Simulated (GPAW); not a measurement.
# NaFeN: optical spectrum from first principles, part 2 of 2

Aim: the dielectric function of NaFeN, and the optical constants that follow from it.

GPAW 26.7.0; DFT, RPBE, plane-wave PAW (GPAW data sets), scalar-relativistic, RPA, optical limit.

So far. Step 2 (Ground state): There is a gap, 0.40 eV on this mesh (points off the mesh can give less), so no carriers' term is needed.

## (4) Dielectric function, RPA

Local fields let the induced charge screen the field inside the cell, which as a rule lowers ε, most along directions where the density is uneven.

This step: DFT, RPBE, plane-wave PAW (GPAW data sets), scalar-relativistic, RPA, optical limit (GPAW 26.7.0).

The input, df.py:

```python
from gpaw.response.df import DielectricFunction

df = DielectricFunction('full.gpw', frequencies={'type': 'nonlinear', 'domega0': 0.03, 'omega2': 8},
                        ecut=50,
                        eta=0.1,
                        nbands=46,
                        txt='df.txt')
for direction in ['x', 'z']:
    df.get_dielectric_function(xc='RPA', direction=direction, filename=f'df_{direction}.csv')
```

The run is started by

```sh
> OMP_NUM_THREADS=1 python df.py
```

Numbers of over 12 decimals in the logs are rounded to 6 here.

Output:

```text
Using integrator: PointIntegrator
NonLinearFrequencyDescriptor(from 0.000 to 49.084 eV, 463 points)
Nonperiodic BCs:  [False False False]
Using integrator: PointIntegrator
NonLinearFrequencyDescriptor(from 0.000 to 49.084 eV, 463 points)
Nonperiodic BCs:  [False False False]

Calculating chi0 body with:
    Ground state adapter containing:
    Number of spins: 2
    Number of kpoints: 864
    Number of irreducible kpoints: 100
    Number of completely occupied states: 20
    Number of partially occupied states: 20

    Linear response parametrization:
    q_c: [0.0, 0.0, 0.0]
    Number of frequency points: 463
    Planewave cutoff: 50.0
    Number of bands: 46
    Number of planewaves: 65
    Broadening (eta): 0.1

Integrating chi0 body.

Symmetries of q_c:
    Direct symmetries (Uq -> q): 6
    Indirect symmetries (TUq -> q): 6
In total 12 allowed symmetries.

100 groups of equivalent kpoints. 88.425926% reduction.

Integral kind: spectral function

Calculating chi0 optical extensions with:
    Ground state adapter containing:
    Number of spins: 2
    Number of kpoints: 864
    Number of irreducible kpoints: 100
    Number of completely occupied states: 20
    Number of partially occupied states: 20

    Linear response parametrization:
    Number of frequency points: 463
    Planewave cutoff: 50.0
    Number of bands: 46
    Number of planewaves: 65
    Broadening (eta): 0.1
Integrating chi0 head and wings.

Symmetries of q_c:
    Direct symmetries (Uq -> q): 6
    Indirect symmetries (TUq -> q): 6
In total 12 allowed symmetries.

100 groups of equivalent kpoints. 88.425926% reduction.

Integral kind: spectral function wings
```

Wall time 34 s (1 thread of Intel Xeon Platinum 8375C at 2.90GHz (Ice Lake), shared host); peak memory 0.37 GiB.

This step gave:

* electronic dielectric constant ε∞, mean over x, y and z (by symmetry where fewer were run): 20.55

Some rows of df_x.csv (energy; Re and Im without local fields; Re and Im with them):

```text
0.000000, 28.235212, -0.000000, 28.058195, 0.000000
0.555532, 33.042201, 3.177426, 32.776448, 3.085725
1.143969, 42.437112, 25.815160, 42.421939, 25.502338
1.768324, 1.913630, 40.599416, 2.278571, 39.906911
2.431988, -9.035034, 23.517883, -8.030080, 23.611091
3.138794, -8.097506, 8.326616, -8.487610, 8.442674
3.893091, -3.522563, 4.001377, -3.681757, 4.006380
4.699832, -2.179267, 2.522800, -2.299607, 2.500903
5.564682, -0.555157, 1.995211, -0.638552, 2.053007
6.494155, -1.348683, 2.602732, -1.404478, 2.585637
7.495775, -0.743543, 3.496805, -0.737218, 3.400862
8.578281, -1.228081, 1.274899, -1.252340, 1.204961
9.751884, -0.176765, 0.643381, -0.170379, 0.611342
11.028587, 0.469973, 1.229292, 0.469469, 1.194738
12.422601, 0.041504, 0.981488, 0.040557, 0.973755
13.950874, 0.534442, 0.736187, 0.515395, 0.702165
15.633783, 0.330637, 1.318749, 0.362898, 1.228416
17.496047, -0.038432, 0.875066, 0.104681, 0.866463
```

The Im ε has structure finer than the step of the table below, so its rows give means over 0.5 eV, whole bins alone (the curve runs from 0 to 19.4 eV). Peaks (eV: height): E ∥ x 1.70: 43.3; E ∥ z 2.47: 5.54, 4.24: 8.40, 6.99: 3.76.

Sum at mesh points, not converged in k; values under the direct gap are tails of Lorentzian lines. The Im ε by photon energy; means over each step:

```tsv
photon energy (eV)	E ∥ x	E ∥ z
0.5	3.15	0.119
1.0	15.8	0.467
1.5	39.6	1.25
2.0	31.9	2.01
2.5	20.6	4.55
3.0	11.0	2.72
3.5	5.75	2.76
4.0	4.51	6.29
4.5	3.37	5.84
5.0	2.73	4.01
5.5	2.55	3.23
6.0	3.54	1.18
6.5	2.60	1.93
7.0	2.86	3.47
7.5	3.34	3.35
8.0	2.34	2.69
8.5	1.33	1.57
9.0	1.03	1.37
9.5	0.757	1.11
10.0	0.648	0.837
10.5	0.891	0.902
11.0	1.16	0.854
11.5	1.21	0.823
12.0	1.29	0.694
12.5	0.966	0.558
13.0	0.886	0.636
13.5	0.784	0.774
14.0	0.733	0.570
14.5	0.830	0.563
15.0	1.06	0.535
15.5	1.20	0.544
16.0	1.05	0.629
16.5	0.927	0.592
17.0	0.943	0.751
17.5	0.852	0.849
18.0	0.608	0.751
18.5	0.492	0.675
19.0	0.441	0.645
```

The reflectivity at normal incidence has structure finer than the step of the table below, so its rows give means over 0.5 eV, whole bins alone (the curve runs from 0 to 19.4 eV). Peaks (eV: height): E ∥ x 2.90: 68.8, 4.52: 56.4, 5.97: 37.1, 6.49: 38.4, 8.39: 48.8, 12.02: 16.4, 17.83: 16.3; E ∥ z 2.39: 26.4, 4.38: 36.1, 5.37: 32.0, 8.09: 28.9.

Sum at mesh points, not converged in k. Table of reflectivity at normal incidence by photon energy; means over each step:

```tsv
photon energy (eV)	E ∥ x (%)	E ∥ z (%)
0.5	48.9	16.8
1.0	54.5	17.8
1.5	60.6	19.5
2.0	62.7	20.8
2.5	63.3	23.4
3.0	67.1	16.5
3.5	63.6	19.0
4.0	51.7	28.4
4.5	53.9	31.7
5.0	36.9	23.3
5.5	29.5	28.8
6.0	30.8	10.7
6.5	33.3	10.2
7.0	22.4	18.8
7.5	32.4	22.7
8.0	42.4	27.3
8.5	46.9	23.7
9.0	36.5	16.0
9.5	33.4	16.7
10.0	15.2	9.04
10.5	8.22	6.77
11.0	9.52	6.53
11.5	10.6	6.09
12.0	14.9	4.98
12.5	13.9	2.80
13.0	11.5	2.44
13.5	9.30	4.09
14.0	6.04	2.55
14.5	5.30	2.06
15.0	7.08	1.80
15.5	9.87	1.64
16.0	12.2	2.12
16.5	10.3	1.88
17.0	11.4	2.77
17.5	14.7	3.69
18.0	15.1	3.38
18.5	10.8	2.82
19.0	7.62	2.56
```

Sum at mesh points, not converged in k; values under the direct gap are tails of Lorentzian lines. Table of Im ε, E ∥ x by photon energy; read off at these points:

```tsv
photon energy (eV)	without local fields	with local fields
0.00	0	0
0.50	2.29	2.23
1.00	13.7	13.4
1.50	42.1	42.1
1.70	44.3	43.3
2.00	33.9	33.8
2.50	20.8	21.3
3.00	9.69	10.00
3.50	5.66	5.67
4.00	4.31	4.30
4.50	3.22	3.21
5.00	2.58	2.50
5.50	2.26	2.34
6.00	3.51	3.48
6.50	2.57	2.55
7.00	3.05	3.00
7.50	3.50	3.40
8.00	2.28	2.26
8.50	1.38	1.31
9.00	1.15	1.08
9.50	0.779	0.738
10.00	0.655	0.627
10.50	0.949	0.903
11.00	1.22	1.19
11.50	1.19	1.14
12.00	1.35	1.32
12.50	0.892	0.881
13.00	0.890	0.856
13.50	0.817	0.789
14.00	0.749	0.717
14.50	0.834	0.791
15.00	1.21	1.12
15.50	1.35	1.24
16.00	1.16	1.07
16.50	1.06	0.944
17.00	1.04	0.932
17.50	0.872	0.865
18.00	0.574	0.601
18.50	0.498	0.500
19.00	0.463	0.447
```

The loss function −Im 1/ε at q → 0 has structure finer than the step of the table below, so its rows give means over 0.5 eV, whole bins alone (the curve runs from 0 to 19.4 eV). Peaks (eV: height): E ∥ x 5.61: 0.494, 6.71: 0.510, 9.89: 1.69, 12.50: 1.12, 18.27: 1.76; E ∥ z 5.92: 0.845, 9.68: 1.13, 13.60: 0.749, 17.83: 0.579.

Sum at mesh points, not converged in k; values under the direct gap are tails of Lorentzian lines. Table of loss function −Im 1/ε at q → 0 by energy loss; means over each step:

```tsv
energy loss (eV)	E ∥ x	E ∥ z
0.5	0.00289	0.00359
1.0	0.00790	0.0127
1.5	0.0186	0.0288
2.0	0.0312	0.0407
2.5	0.0414	0.104
3.0	0.0511	0.113
3.5	0.0809	0.0766
4.0	0.141	0.0867
4.5	0.160	0.182
5.0	0.296	0.236
5.5	0.360	0.318
6.0	0.271	0.557
6.5	0.350	0.221
7.0	0.361	0.220
7.5	0.279	0.294
8.0	0.289	0.364
8.5	0.384	0.620
9.0	0.664	0.725
9.5	1.03	0.921
10.0	1.45	0.998
10.5	0.911	0.801
11.0	0.735	0.827
11.5	0.740	0.823
12.0	0.764	0.842
12.5	1.01	0.662
13.0	1.05	0.517
13.5	1.08	0.647
14.0	0.910	0.608
14.5	0.743	0.514
15.0	0.674	0.477
15.5	0.711	0.390
16.0	0.912	0.431
16.5	0.967	0.391
17.0	0.984	0.405
17.5	1.16	0.503
18.0	1.61	0.571
18.5	1.67	0.554
19.0	1.43	0.533
```

From ε follow the optical constants at some laser and lamp lines:

```tsv
wavelength (nm)	n x	k x	R (%) x	1/α x	n z	k z	R (%) z	1/α z
1550	5.82	0.557	50.3	221 nm	2.42	0.052	17.3	2.4 µm
800	5.70	3.728	61.2	17 nm	2.57	0.261	19.8	244 nm
633	4.10	4.178	62.3	12 nm	2.58	0.346	20.2	146 nm
450	2.18	3.817	64.7	9.4 nm	2.03	0.802	17.3	45 nm
405	1.38	3.342	67.2	9.6 nm	2.19	0.618	17.0	52 nm
308	1.10	2.005	47.9	12 nm	2.72	1.224	29.1	20 nm
193	1.00	1.532	37.0	10 nm	1.57	0.554	9.1	28 nm
```

Below the direct gap, k and the depth come from the tails of the Lorentzian lines, not from transitions.

Rows near the edge hang on the gap, which this functional as a rule makes too small, and phonon-assisted absorption is left out.

## (5) Outcome

```json
{
 "electronic dielectric constant ε∞, mean over x, y and z (by symmetry where fewer were run) (RPA)": "20.5"
}
```

**Reading.** At this level (RPBE, RPA) NaFeN has a mean ε∞ = 20.5 and n = 5.82 at 1550 nm (E ∥ x). On the mesh the gap is 0.35 eV and the least direct gap 0.70 eV, so on this mesh the band edges lie at different points. Local fields change the static value along x from 28.23 to 28.06 (-1 %). The static values by axis are 28.06 (x), 5.52 (z). Excitons and phonon-assisted transitions are missing; RPBE gaps are as a rule too small, which pulls the onset down and ε∞ up. The magnetic state comes from one start and need not be the lowest. The curves end at 19 eV, about where the summed bands run out. In this version of GPAW the matrix elements of the optical limit are incomplete, which can lower ε − 1 by up to a tenth where first-row anions or d states rule, and shift it by more in d metals. The sum runs over mesh points 0.20 Å⁻¹ apart with no interpolation, so peaks are partly noise of the mesh; over so small a direct gap single mesh points weigh heavily, so ε∞, n and their changes from run to run can be far off.

[Machine, clock and banner lines and Python warnings are left out of the logs.]

[Logs are printed without paths, hosts, clocks, repeated set-up lines and the standing remarks that a program may print on its own settings, such as how far it seeks lower states.]

[Hosts, paths, dates, database ids (printed as entryN), source tags and the programs' standing remarks are cut or masked in the printed files.]
